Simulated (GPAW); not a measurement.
# Cost against accuracy in the optics of PbI2

Settings are changed, step by step, from a base run on PbI2.

Program: GPAW 26.7.0. Level of theory: DFT, PBE, plane-wave PAW (GPAW data sets), scalar-relativistic, RPA, optical limit. Results are calculated unless marked as measured.

Most raw output is cut from this account.

## Step 1: The starting structure

Symmetry: P-3m1, No. 164, trigonal system. The conventional cell has a = 4.555 Å, b = 4.555 Å, c = 6.977 Å, α = 90.00°, β = 90.00°, γ = 120.00°. Pb has 6 I at 3.21 Å nearest. I has 3 Pb at 3.21 Å nearest. Farther neighbours and most contacts between anions are not listed.

## Step 2: Ground state

First the ground state: is it a metal or has it a gap?

This step: DFT, PBE, plane-wave PAW (GPAW data sets), scalar-relativistic, ground state (GPAW 26.7.0).

Input file gs.py:

```python
from ase import Atoms
from ase.dft.bandgap import bandgap
from gpaw import GPAW, PW, FermiDirac

atoms = Atoms(['Pb', 'I', 'I'],
              cell=[[4.554999999978, 0.000000000000, 0.000000000000],
                    [-2.277499999989, 3.944745714219, 0.000000000000],
                    [0.000000000000, 0.000000000000, 6.977000000000]],
              scaled_positions=[[0.000000000000, 0.000000000000, 0.000000000000],
                                [0.666666666667, 0.333333333333, 0.735000000000],
                                [0.333333333333, 0.666666666667, 0.265000000000]],
              pbc=[True, True, True])
atoms.calc = GPAW(mode=PW(500), xc='PBE', kpts={'size': (6, 6, 4), 'gamma': True},
                  occupations=FermiDirac(0.05), maxiter=150, txt='gs.txt')
print('energy (eV)', atoms.get_potential_energy())
print('Fermi level (eV)', atoms.calc.get_fermi_level())
print('valence electrons', atoms.calc.get_number_of_electrons())
print('gap (eV)', bandgap(atoms.calc, output=None)[0])
print('direct gap (eV)', bandgap(atoms.calc, direct=True, output=None)[0])
atoms.calc.write('gs.gpw')
```

Launch:

```sh
> OMP_NUM_THREADS=1 python gs.py
```

The job ended after 17 s (1 thread of Arm Neoverse V2, shared host; peak memory 0.19 GiB).

This step gave:

| Quantity | Value |
| --- | --- |
| energy | -8.740 eV |
| Fermi energy | 3.977 eV |
| gap on the k-mesh | 2.196 eV |
| direct gap on the mesh | 2.196 eV |
| electrons | 28 |

There is a gap, 2.20 eV on this mesh (points off the mesh can give less), so no carriers' term is needed.

## Step 3: Bands for the response

The response needs many more empty bands than the density does.

This step: DFT, PBE, plane-wave PAW (GPAW data sets), scalar-relativistic, bands at fixed density (GPAW 26.7.0).

Input file nscf.py:

```python
from ase.dft.bandgap import bandgap
from gpaw import GPAW, FermiDirac

calc = GPAW('gs.gpw').fixed_density(kpts={'size': (8, 8, 5), 'gamma': True}, nbands=78, convergence={'bands': 72},
                                    occupations=FermiDirac(0.001), txt='nscf.txt')
print('gap (eV)', bandgap(calc, output=None)[0])
print('direct gap (eV)', bandgap(calc, direct=True, output=None)[0])
print('top band over the Fermi level (eV)', min(calc.get_eigenvalues(kpt=k)[71] for k in range(len(calc.get_ibz_k_points()))) - calc.get_fermi_level())
calc.write('full.gpw', mode='all')
```

Launch:

```sh
> OMP_NUM_THREADS=1 python nscf.py
```

Run time: 4.8 min. Hardware: 1 thread; peak memory 0.36 GiB.

This step gave:

| Property | Result |
| --- | --- |
| gap on the k-mesh | 2.266 eV |
| direct gap on the mesh | 2.266 eV |

## Step 4: Dielectric function, RPA

Transitions between filled and empty bands, summed over the zone, give the optical response, so mesh, band count and broadening shape it.

The induced potential is part of this response.

This step: DFT, PBE, plane-wave PAW (GPAW data sets), scalar-relativistic, RPA, optical limit (GPAW 26.7.0).

Input file df.py:

```python
from gpaw.response.df import DielectricFunction

df = DielectricFunction('full.gpw', frequencies={'type': 'nonlinear', 'domega0': 0.03, 'omega2': 8},
                        ecut=60,
                        eta=0.2,
                        nbands=72,
                        txt='df.txt')
for direction in ['x', 'z']:
    df.get_dielectric_function(xc='RPA', direction=direction, filename=f'df_{direction}.csv')
```

Launch:

```sh
> OMP_NUM_THREADS=1 python df.py
```

Elapsed: 30 s, on 1 thread; peak memory 0.65 GiB.

This step gave:

```
electronic dielectric constant ε∞, mean over x, y and z (by symmetry where fewer were run) : 5.693
main peak of Im epsilon, first axis                                                        : 4.205 eV
```

Values under the direct gap are tails of Lorentzian lines. Im ε against photon energy; read off at these points:

| photon energy (eV) | E ∥ x | E ∥ z |
| --- | --- | --- |
| 0.00 | 0 | 0 |
| 0.50 | 0.0569 | 0.0267 |
| 1.00 | 0.127 | 0.0584 |
| 1.50 | 0.231 | 0.105 |
| 2.00 | 0.431 | 0.204 |
| 2.50 | 1.03 | 0.454 |
| 3.00 | 3.44 | 1.02 |
| 3.50 | 10.2 | 2.49 |
| 4.00 | 12.0 | 4.61 |
| 4.20 | 12.5 | 5.20 |
| 4.50 | 11.5 | 5.20 |
| 5.00 | 6.48 | 4.94 |
| 5.50 | 3.93 | 4.47 |
| 6.00 | 2.58 | 4.10 |
| 6.50 | 1.62 | 6.63 |
| 7.00 | 1.58 | 3.75 |
| 7.50 | 2.36 | 2.42 |
| 7.79 | 2.81 | 3.14 |
| 8.00 | 2.61 | 3.51 |
| 8.50 | 1.98 | 3.04 |
| 9.00 | 2.07 | 2.80 |
| 9.50 | 1.76 | 2.42 |
| 10.00 | 1.62 | 2.16 |
| 10.50 | 1.52 | 1.90 |
| 11.00 | 1.48 | 1.67 |
| 11.50 | 1.55 | 1.46 |
| 12.00 | 1.73 | 1.54 |
| 12.50 | 1.18 | 1.49 |
| 13.00 | 0.868 | 1.00 |
| 13.50 | 0.707 | 0.712 |
| 14.00 | 0.571 | 0.604 |
| 14.50 | 0.516 | 0.511 |
| 15.00 | 0.476 | 0.496 |
| 15.50 | 0.471 | 0.460 |
| 16.00 | 0.585 | 0.515 |
| 16.50 | 0.611 | 0.489 |
| 17.00 | 0.554 | 0.444 |
| 17.50 | 0.468 | 0.398 |
| 18.00 | 0.482 | 0.460 |
| 18.50 | 0.478 | 0.451 |
| 19.00 | 0.533 | 0.491 |
| 19.50 | 0.555 | 0.503 |
| 20.00 | 0.601 | 0.497 |
| 20.50 | 0.629 | 0.572 |
| 21.00 | 0.429 | 0.559 |
| 21.50 | 0.299 | 0.338 |

The Im ε (E ∥ x) has its highest peak at 4.20 eV. 

## Step 5: ALDA kernel

The adiabatic LDA kernel adds short-range exchange and correlation to the response; in crystals it binds no excitons.

This step: DFT, PBE, plane-wave PAW (GPAW data sets), scalar-relativistic, linear-response TDDFT with the ALDA kernel, optical limit (GPAW 26.7.0).

df.py, as its differences from that of step 4:

```diff
@@ -8,2 +8,2 @@
 for direction in ['x', 'z']:
-    df.get_dielectric_function(xc='RPA', direction=direction, filename=f'df_{direction}.csv')
+    df.get_dielectric_function(xc='ALDA', direction=direction, filename=f'df_{direction}.csv')
```

Launch:

```sh
> OMP_NUM_THREADS=1 python df.py
```

Run time: 43 s. Hardware: 1 thread; peak memory 1.7 GiB.

Numbers from this step:

| Item | Value |
| --- | --- |
| electronic dielectric constant ε∞, mean over x, y and z (by symmetry where fewer were run) | 6.070 |
| main peak of Im epsilon, first axis | 4.094 eV |

The runs together, line E ∥ x. The Im ε, E ∥ x by photon energy; read off at these points:

| photon energy (eV) | base run | ALDA kernel |
| --- | --- | --- |
| 0.00 | 0 | 0 |
| 0.50 | 0.0569 | 0.0636 |
| 1.00 | 0.127 | 0.142 |
| 1.50 | 0.231 | 0.260 |
| 2.00 | 0.431 | 0.489 |
| 2.50 | 1.03 | 1.18 |
| 3.00 | 3.44 | 4.07 |
| 3.50 | 10.2 | 12.1 |
| 4.00 | 12.0 | 13.7 |
| 4.11 | 12.4 | 13.9 |
| 4.20 | 12.5 | 13.7 |
| 4.50 | 11.5 | 11.4 |
| 5.00 | 6.48 | 5.89 |
| 5.50 | 3.93 | 3.41 |
| 6.00 | 2.58 | 2.35 |
| 6.50 | 1.62 | 1.71 |
| 7.00 | 1.58 | 1.85 |
| 7.50 | 2.36 | 2.96 |
| 7.79 | 2.81 | 3.31 |
| 8.00 | 2.61 | 2.97 |
| 8.50 | 1.98 | 2.22 |
| 9.00 | 2.07 | 2.30 |
| 9.50 | 1.76 | 1.92 |
| 10.00 | 1.62 | 1.78 |
| 10.50 | 1.52 | 1.64 |
| 11.00 | 1.48 | 1.64 |
| 11.50 | 1.55 | 1.72 |
| 12.00 | 1.73 | 1.67 |
| 12.50 | 1.18 | 1.06 |
| 13.00 | 0.868 | 0.814 |
| 13.50 | 0.707 | 0.669 |
| 14.00 | 0.571 | 0.561 |
| 14.50 | 0.516 | 0.515 |
| 15.00 | 0.476 | 0.485 |
| 15.50 | 0.471 | 0.507 |
| 16.00 | 0.585 | 0.644 |
| 16.50 | 0.611 | 0.605 |
| 17.00 | 0.554 | 0.527 |
| 17.50 | 0.468 | 0.441 |
| 18.00 | 0.482 | 0.447 |
| 18.50 | 0.478 | 0.437 |
| 19.00 | 0.533 | 0.480 |
| 19.50 | 0.555 | 0.523 |
| 20.00 | 0.601 | 0.600 |
| 20.50 | 0.629 | 0.597 |
| 21.00 | 0.429 | 0.360 |
| 21.50 | 0.299 | 0.268 |

ε∞ goes from 5.69 to 6.07 and the main peak goes from 4.20 to 4.09 eV, at about the same cost with the bands' step included (this step alone took 43 s, against 30 s).

The Im ε, E ∥ x (base run) has its highest peak at 4.20 eV. 

## Step 6: Results

| Property | Result |
| --- | --- |
| electronic dielectric constant ε∞, mean over x, y and z (by symmetry where fewer were run) (RPA) | 5.69 |
| main peak of Im epsilon, first axis | 4.20 eV |

What this shows: ε∞ moves in “ALDA kernel” (+7 %). On the mesh the gap is 2.27 eV and the least direct gap 2.27 eV. In the base spectrum excitons and phonon-assisted transitions are missing; PBE gaps are as a rule too small, which pulls the onset down and ε∞ up, while the missing spin-orbit coupling works the other way with such heavy atoms. Spin-orbit coupling is left out although heavy atoms are present. The sum runs over mesh points, so small or evenly spaced maxima can still be ripples of the mesh. The mesh misses the corner K of the hexagonal zone, so gaps read from it can be too wide where band edges lie there.

[Machine, clock and banner lines and Python warnings are left out of the logs.]

[Logs are printed without paths, hosts, clocks, repeated set-up lines and the standing remarks that a program may print on its own settings, such as how far it seeks lower states.]

[Hosts, paths, dates, database ids (printed as entryN), source tags and the programs' standing remarks are cut or masked in the printed files.]
